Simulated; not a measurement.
## The self-interstitial N_i (4-fold void) in GaN (F-43m) at charge −3

Wanted: the geometry of N_i (4-fold void) at charge −3 in GaN (F-43m), and the states that it brings. We take a cell of 54 host atoms with 1 N put in.

Program: an electronic-structure code. Level of theory: plane-wave PAW DFT, r2SCAN and HSE06; relaxation and single points of a defect supercell at fixed charge in a uniform background. Results are calculated unless marked as measured.

### Step 1. The starting structure

The cell holds 55 atoms: 27 Ga and 28 N. Its edges and angles: a = 9.542 Å, b = 9.542 Å, c = 9.542 Å, α = 60.0°, β = 60.0°, γ = 60.0°. It derives from GaN (space group F-43m). Nearest the centre at fractional (0.167, 0.833, 0.833): N55 at 0.00 Å, N14 at 1.95 Å, N6 at 1.95 Å, N36 at 1.95 Å, N18 at 1.95 Å, Ga35 at 2.25 Å, Ga23 at 2.25 Å, Ga13 at 2.25 Å. The cell carries charge −3.

Structure file:

```xyz
55
Lattice="0.0000 6.7473 6.7473 6.7473 0.0000 6.7473 6.7473 6.7473 0.0000" Properties=species:S:1:pos:R:3 pbc="T T T"
Ga    0.0000    0.0000    0.0000
N     1.1245    1.1245    1.1245
Ga    2.2491    2.2491    0.0000
N     3.3736    3.3736    1.1245
Ga    4.4982    4.4982    0.0000
N     5.6227    5.6227    1.1245
Ga    2.2491    0.0000    2.2491
N     3.3736    1.1245    3.3736
Ga    4.4981    2.2491    2.2491
N     5.6228    3.3736    3.3736
Ga    6.7473    4.4982    2.2491
N     7.8719    5.6227    3.3736
Ga    4.4982    0.0000    4.4982
N     5.6227    1.1245    5.6227
Ga    6.7473    2.2491    4.4982
N     7.8719    3.3736    5.6227
Ga    8.9964    4.4982    4.4982
N    10.1209    5.6227    5.6227
Ga    0.0000    2.2491    2.2491
N     1.1245    3.3736    3.3736
Ga    2.2491    4.4981    2.2491
N     3.3736    5.6228    3.3736
Ga    4.4982    6.7473    2.2491
N     5.6227    7.8719    3.3736
Ga    2.2491    2.2491    4.4981
N     3.3736    3.3736    5.6228
Ga    4.4981    4.4981    4.4981
N     5.6228    5.6228    5.6228
Ga    6.7473    6.7473    4.4981
N     7.8719    7.8719    5.6228
Ga    4.4982    2.2491    6.7473
N     5.6227    3.3736    7.8719
Ga    6.7473    4.4981    6.7473
N     7.8719    5.6228    7.8719
Ga    8.9964    6.7473    6.7473
N    10.1209    7.8719    7.8719
Ga    0.0000    4.4982    4.4982
N     1.1245    5.6227    5.6227
Ga    2.2491    6.7473    4.4982
N     3.3736    7.8719    5.6227
Ga    4.4982    8.9964    4.4982
N     5.6227   10.1209    5.6227
Ga    2.2491    4.4982    6.7473
N     3.3736    5.6227    7.8719
Ga    4.4981    6.7473    6.7473
N     5.6228    7.8719    7.8719
Ga    6.7473    8.9964    6.7473
N     7.8719   10.1209    7.8719
Ga    4.4982    4.4982    8.9964
N     5.6227    5.6227   10.1209
Ga    6.7473    6.7473    8.9964
N     7.8719    7.8719   10.1209
Ga    8.9964    8.9964    8.9964
N    10.1209   10.1209   10.1209
N    11.2454    6.7473    6.7473
```

Known beforehand: the electronic dielectric constant, 6.00, and the static one, 10.56, computed on the host (DFPT, PBEsol).

The cell's shortest repeat is 9.5 Å.

Spin is on, and the cell's moment is fixed at 2 μB.

### Step 2. Relaxing the atoms, r2SCAN

Random displacements of about 0.05 Å break the site symmetry at the start, so that the relaxation can reach a distorted minimum if there is one. Forces are taken on a 2×2×2 shifted mesh. The cell holds 3 electrons more than the neutral one, with a uniform background that keeps it neutral on the whole. The moment is locked at 2 μB to get this spin state; other moments, where tried, are runs of their own.

Input file qm3_M2.relax/input.yaml:

```yaml
crystal:
  lattice:
    - [0.0, 2.24909695, 2.24909695]
    - [2.24909695, 0.0, 2.24909695]
    - [2.24909695, 2.24909695, 0.0]
  atoms:
    - { symbol: Ga, position: [0.0, 0.0, 0.0] }
    - { symbol: "N", position: [0.25, 0.25, 0.25] }
  supercell: [3, 3, 3]
  defects:
    - { interstitial: { symbol: "N", position: [0.166667, 0.833333, 0.833333] } }
total_charge: -3
basis:
  ecutwfc: 500
  xc_grid: 2
hamiltonian:
  xc: r2scan
  pseudopotentials: { kind: paw, paw: { folder: soft_1 } }
kpoints:
  mp_grid: { grid: [2, 2, 2], shift: [0.5, 0.5, 0.5] }
magnetization:
  spin_polarized: true
  initial_magnetization: 2
  spin_locking: { lock_magnetization: hard }
scf:
  occupations: { method: fixed }
  max_iter: 60
output:
  forces: true
  charged_corrections:
    epsilon: 6.0
    static_epsilon: 10.56
    defect_position: [0.166667, 0.833333, 0.833333]
relax:
  f_tol: 0.02
  max_steps: 60
  random_displacement: { amplitude: 0.05, seed: 8177 }
checkpoint:
  write: "../qm3_M2.relax.run"
  compress: false
  write_wavefunctions: true
  write_every: 100000
```

The run is started by

```console
$ dft run input.yaml --threads 32 --pin off --max-ram 84787MiB --backend cuda --events-out ev --progress --plain --runs-dir out --max-vram 78GiB
```

Numbers of over 12 decimals in the logs are rounded to 6 here.

What it wrote:

```text
[... repeated set-up lines and file paths are left out, and long positions are rounded to six places ...]
Warning: This run holds its total moment fixed (magnetization.spin_locking.lock_magnetization: hard) and mixes its density by anderson or broyden (scf.mixing.algorithm, typed or taken by auto). [...]
Engine: dft, aarch64-unknown-linux-gnu
Pseudopotentials: kind: paw
Pseudopotential: Ga, paw, valence charge 13, recommended cutoff 500 eV (meta_gga), soft_1/Ga.paw
Pseudopotential: N, paw, valence charge 5, recommended cutoff 500 eV (meta_gga), soft_1/N.paw
Functional definition: r2SCAN
  parameter k0 = 0.174
  parameter k1 = 0.065
  parameter a1 = 4.9479
  exchange = r2scan_x(k0 = k0, k1 = k1, a1 = a1)
  correlation = r2scan_c
[...]
Crystal: 55 atoms, lattice volume = 614.353 Å³
Basis set: ecut = 500 eV, 15593 PW (Γ), exchange–correlation on 144×144×144 points (8 copies of the dense FFT grid, shifted against one another)
Bands: 303, of which v1, the nominal top of the filled ones, is band 247 counted from 1 (246 counted from 0)
Symmetry: 1 space group operations
k-points: 4 of 8 (time reversal used)
Non-local potential: Ga, projectors of the file, l = 0: 2, l = 1: 2, l = 2: 3, l = 3: 1
Non-local potential: N, projectors of the file, l = 0: 2, l = 1: 2, l = 2: 1
PAW form: soft (Blöchl's): semilocal exchange-correlation on the pseudo side does not see the compensation charge
PAW frozen core: Ga, regenerated for the run's functional (the file was generated under x = pbe(κ = 0.804, μ = 0.219515), c = pbe(β = 0.066725))
PAW frozen core: N, regenerated for the run's functional (the file was generated under x = pbe(κ = 0.804, μ = 0.219515), c = pbe(β = 0.066725))
PAW one-centre angular grid: Ga, 590 points (default); XC on 160 Gauss nodes
PAW one-centre angular grid: N, 302 points (default); XC on 160 Gauss nodes
Initial density: superposition of atomic densities (chi_scale 0.1, normalization cell, long waves kept (reshape's long-wave potential 0.22 eV rms))
Starting moments: Σ|m| = 2 μB on 55 of 55 sites
Initial wavefunctions: pseudopotential atomic-orbital guess
[...]
Functional: x = r2scan, c = r2scan; τ floored in thin density (d = 2e-4 eV/Å³)
SCF iter   1: F=—  HF=-113103.912601 eV  |Δ(HF+E_count)|=         —  Δρ=5.21e-2 (↑4.92e-2 ↓5.21e-2)  dr2=5.88e1  dr2_τ=2.06e0  dr2_m=4.07e-1  M=2.000 μB ∫|m|=2.015 μB  Hψ=6433
preconditioner: auto → Resta (q_TF=auto, 2.631 Å⁻¹)  ε∞=4.7  [insulator: Δε(μ)=0.065 eV  Ē_g=17.298 eV  n_scr=168 (ndim 8)  ℏωp=33.3 eV  f_vac=0.000  ε∞_Penn≈4.7]
spin=Collinear: Resta preconditioning applied to the charge; magnetization (m = ρ↑ − ρ↓) channel mixes plain (no charge-response kernel on spin).
SCF iter   2: F=—  HF=-113096.528500 eV  |Δ(HF+E_count)|=    7.38e0  Δρ=3.25e-2 (↑3.25e-2 ↓3.16e-2)  dr2=2.07e1  dr2_τ=9.93e-2  dr2_m=6.15e-2  M=2.000 μB ∫|m|=2.143 μB  Hψ=4162  κ⁻¹=1.0e0(r=1)
[...]
SCF iter  12: F=-113096.418647 eV  HF=-113096.418640 eV  |Δ(HF+E_count)|=   1.58e-5  Δρ=1.59e-5 (↑1.59e-5 ↓1.56e-5)  dr2=2.04e-6  dr2_τ=2.30e-8  dr2_m=3.06e-8  M=2.000 μB ∫|m|=2.268 μB  Hψ=6408
SCF 1 converged in 12 iterations: F = -113096.418647 eV  dr2 = 2.04e-6
  greatest PAW one-centre occupation: 0.995 electrons in one spin orbital (limit 2), on the Ga atom at site 12 (counted from 0), in its partial waves of l = 2
relax step   1: F+E_penalty+E_count = -113096.41864714 eV  Δ(F+E_penalty+E_count) = +0.000e0 eV  max|allowed force component| = 3.374e0 eV/Å  Δτ_max = 0.0000 Å  (12 SCF iters, dr2 threshold 1.00e-5 eV, accepted)
[... the SCF cycles and remarks between the steps are left out from here to the last step ...]
relax step   2: F+E_penalty+E_count = -113100.01085807 eV  Δ(F+E_penalty+E_count) = -3.592e0 eV  max|allowed force component| = 2.533e0 eV/Å  Δτ_max = 0.1656 Å  (8 SCF iters, dr2 threshold 1.00e-4 eV, accepted)
relax step   3: F+E_penalty+E_count = -113101.75827734 eV  Δ(F+E_penalty+E_count) = -1.747e0 eV  max|allowed force component| = 1.010e0 eV/Å  Δτ_max = 0.2000 Å  (8 SCF iters, dr2 threshold 1.00e-4 eV, accepted)
relax step   4: F+E_penalty+E_count = -113102.08638156 eV  Δ(F+E_penalty+E_count) = -3.281e-1 eV  max|allowed force component| = 4.263e-1 eV/Å  Δτ_max = 0.2000 Å  (8 SCF iters, dr2 threshold 1.00e-4 eV, accepted)
relax step   5: F+E_penalty+E_count = -113102.30633959 eV  Δ(F+E_penalty+E_count) = -2.200e-1 eV  max|allowed force component| = 7.232e-1 eV/Å  Δτ_max = 0.2000 Å  (9 SCF iters, dr2 threshold 2.89e-5 eV, accepted)
relax step   6: F+E_penalty+E_count = -113102.40678687 eV  Δ(F+E_penalty+E_count) = -1.004e-1 eV  max|allowed force component| = 7.711e-1 eV/Å  Δτ_max = 0.1922 Å  (8 SCF iters, dr2 threshold 9.31e-5 eV, accepted)
relax step   7: F+E_penalty+E_count = -113102.58951568 eV  Δ(F+E_penalty+E_count) = -1.827e-1 eV  max|allowed force component| = 3.026e-1 eV/Å  Δτ_max = 0.2000 Å  (9 SCF iters, dr2 threshold 1.00e-4 eV, accepted)
relax step   8: F+E_penalty+E_count = -113102.62088958 eV  Δ(F+E_penalty+E_count) = -3.137e-2 eV  max|allowed force component| = 2.762e-1 eV/Å  Δτ_max = 0.0834 Å  (8 SCF iters, dr2 threshold 1.41e-5 eV, accepted)
relax step   9: F+E_penalty+E_count = -113102.63167651 eV  Δ(F+E_penalty+E_count) = -1.079e-2 eV  max|allowed force component| = 2.428e-1 eV/Å  Δτ_max = 0.0323 Å  (8 SCF iters, dr2 threshold 1.18e-5 eV, accepted)
relax step  10: F+E_penalty+E_count = -113102.65167637 eV  Δ(F+E_penalty+E_count) = -2.000e-2 eV  max|allowed force component| = 9.382e-2 eV/Å  Δτ_max = 0.1633 Å  (8 SCF iters, dr2 threshold 4.56e-5 eV, accepted)
relax step  11: F+E_penalty+E_count = -113102.65438345 eV  Δ(F+E_penalty+E_count) = -2.707e-3 eV  max|allowed force component| = 3.231e-2 eV/Å  Δτ_max = 0.0229 Å  (8 SCF iters, dr2 threshold 1.31e-6 eV, accepted)
[...]
relax step  12: F+E_penalty+E_count = -113102.65470116 eV  Δ(F+E_penalty+E_count) = -3.177e-4 eV  max|allowed force component| = 7.637e-3 eV/Å  Δτ_max = 0.0083 Å  (8 SCF iters, accepted)
[...]
SCF iter   2: F=-113102.654701 eV  HF=-113102.654701 eV  |Δ(HF+E_count)|=   6.82e-8  Δρ=1.42e-6 (↑1.40e-6 ↓1.42e-6)  dr2=2.45e-8  dr2_τ=1.89e-10  dr2_m=1.24e-11  M=2.000 μB ∫|m|=2.210 μB  Hψ=4553
SCF 13 converged in 2 iterations: F = -113102.654701 eV  dr2 = 2.45e-8
[...]
NSCF: frozen V_eff on 4 k-points
the band table was solved once a step of the walk had ended and its energy, with any forces and stress, was formed, with the checks that follow a solve (7766 applications of the Hamiltonian). They found nothing against the state; [...]
SCF converged after 2 iterations
Stability not checked: this state was not tested for a lower state beside it, because the mixer in use, unlike msr1, does not test its closes by its own steps (another_mixer; see scf.mixing.algorithm and scf.lower_state_search)
Magnetization: 2.0000 μB (248.0000 up, 246.0000 down)
Absolute magnetization: 2.1777 μB (∫|ρ↑−ρ↓|, with the PAW one-centre terms)
Spin contamination: 0.0115 ħ² per cell (⟨S²⟩ above its minimum at these occupations)
Per-site moments (μB) at R_I (Å): [(0.00192474, 0.797794), (0.021118, 0.804511), (0.00337421, 0.801782), [... 6 left out ...]
Free energy (F): -113102.654701 eV
Harris-Foulkes:  -113102.654701 eV  (|F-HF|=7.10e-8)
Internal energy: -113102.654701 eV  (E = F + TS)
E sigma→0 (E₀):  -113102.654701 eV
Fermi energy:    12.877669 (↑ 13.336202, ↓ 10.752811) eV
--- Per-component energies (eV) ---
  E_band       = -302.776731
  E_kinetic    = 6690.785873
  E_local      = -38223.169987  (includes V_loc(G=0)·N_el)
  E_nonlocal   = -1389.482711
  E_hartree    = 24273.096670
  E_xc         = -3226.129097
  E_vxc        = -3920.240268  (∫ρ·V_xc dr)
  E_paw        = -57946.318759  (= ΣΔE_a)
  E_vpaw       = -12221.272332  (= ΣTr[D̂ρ^β])
  E_aug_tail   = 0.000638  (compensation charges beyond the density's cutoff)
  E_vtau       = 214.408820  (kinetic-family band-sum trace: ∫τ·v_τ [+ j·A + Jᵃ·Aᵃ] dr)
  E_ewald      = -43262.976750
  E_core_change = -18.460579  (= ΣΔE_core)
  E_smearing   = -0.000000  (= −TS)
  E_closure    = 0.000000  (closes the sum)
  E_deformation_potential = -54.795941  (in the stress; not in F)
  Σ components = -113102.654701   (vs F -113102.654701, Δ=0.00e0)
--- Forces (eV/Å), atoms counted from 1 ---
  atom   1  Ga    -0.00018917    -0.00033301    -0.00021529
  atom   2  N     -0.00027822    -0.00054017    -0.00109328
  [... 2 atoms left out ...]
  atom   5  Ga    -0.00573778     0.00090522    -0.00083375
  atom   6  N      0.00174958    -0.00132207     0.00004735
  [... 49 more lines of this table ...]
  max |Σ_I F_I| component: 3.16e-3 eV/Å
--- Charged-cell corrections in eV (Makov–Payne, q = -3.000 e, ε = 10.560) ---
  F (periodic)     = -113102.654701  (uncorrected; the corrections below are reported, never added to it)
  E_corr1          = +2.084814  (monopole, q²α_M/2εL)
  F Makov-Payne    = -113100.569888  (F + E_corr1; no measured alignment; for a localised charge, not one spread in a band: unchecked)
  no potential alignment in this run, which stands beside a crystal: run the host's input off dft write-host-input, and read the two finished runs by dft place-levels (neither reads a slab, a wire or a sheet, whose cell leaves a vacuum)
--- Band table (eV; the first three rows and the last of 8) ---
  k-point 0 ↑: bands = ["-7.3097", "-6.8065", "-6.6506", "-6.5867", "-6.5845", "-6.5030", "-6.4882", "-6.4559", "-6.4444", "-6.4118", [... rest cut ...]
  k-point 1 ↑: bands = ["-7.1228", "-6.9346", "-6.7938", "-6.6824", "-6.6438", "-6.4915", "-6.4602", "-6.4241", "-6.3854", "-6.3770", [... rest cut ...]
--- Relaxed structure (12 steps of the walk, 12 accepted, 0 SCFs on fresh bases) ---
  F+E_penalty+E_count = -113102.65470116 eV   max|allowed force component| = 7.637e-3 eV/Å
  atoms:
    - { symbol: Ga, position: [0.001290, 0.001820, 0.002519] }
    - { symbol: N, position: [0.083535, 0.086683, 0.087312] }
    [... 2 atoms left out ...]
    - { symbol: Ga, position: [0.003297, -0.013518, 0.678698] }
    - { symbol: N, position: [0.080892, 0.094615, 0.754526] }
  [... 49 more lines of this table ...]
```

It took 26 s on 1 × NVIDIA GB200 with 32 threads of Arm Neoverse V2, shared host; peak memory 3.5 GiB.

Relaxation path:

```csv
step,energy less that of the first step (eV),largest force component (eV/Å)
1,0.0000,3.3741
2,-3.5922,2.5333
3,-5.3396,1.0103
4,-5.6677,0.4263
5,-5.8877,0.7232
6,-5.9881,0.7711
7,-6.1709,0.3026
8,-6.2022,0.2762
9,-6.2130,0.2428
10,-6.2330,0.0938
11,-6.2357,0.0323
12,-6.2361,0.0076
```

The atoms that moved most (Å, from the sites as typed, ahead of the random displacement, the mean shift of all atoms taken out):

| atom | dx | dy | dz | length |
| --- | --- | --- | --- | --- |
| N18 | 0.431 | -0.729 | -0.731 | 1.119 |
| N55 | -0.692 | -0.349 | -0.349 | 0.850 |
| N36 | -0.047 | 0.157 | 0.156 | 0.226 |
| Ga35 | -0.083 | 0.146 | 0.146 | 0.222 |
| Ga17 | -0.082 | -0.104 | -0.103 | 0.168 |
| N54 | -0.044 | -0.113 | -0.113 | 0.166 |
| Ga5 | -0.014 | 0.104 | -0.064 | 0.123 |
| N14 | 0.102 | 0.066 | 0.015 | 0.123 |

The largest force component ends at 0.0076 eV/Å, within the tolerance of 0.02 eV/Å. The energy fell by 6.24 eV, counted from the randomly displaced start.

Neighbours of N55 at the end:

```
atom  distance (Å)
Ga35         1.783
 Ga5         1.940
Ga13         1.941
 N18         2.130
 N36         2.355
  N6         2.574
 N14         2.575
Ga23         2.662
Ga31         2.662
```

(Continued in part 2 of 2.)

[Logs are printed without paths, hosts, clocks, repeated set-up lines and the standing remarks that a program may print on its own settings, such as how far it seeks lower states.]

[Hosts, paths, dates, database ids (printed as entryN), source tags and the programs' standing remarks are cut or masked in the printed files.]

[A defect's name tells the site on which it was built; relaxed atoms can leave that site.]

[For some hosts the program warned that the k-mesh of the response run may be too coarse for force constants and the static dielectric constant; such warnings are not shown here.]
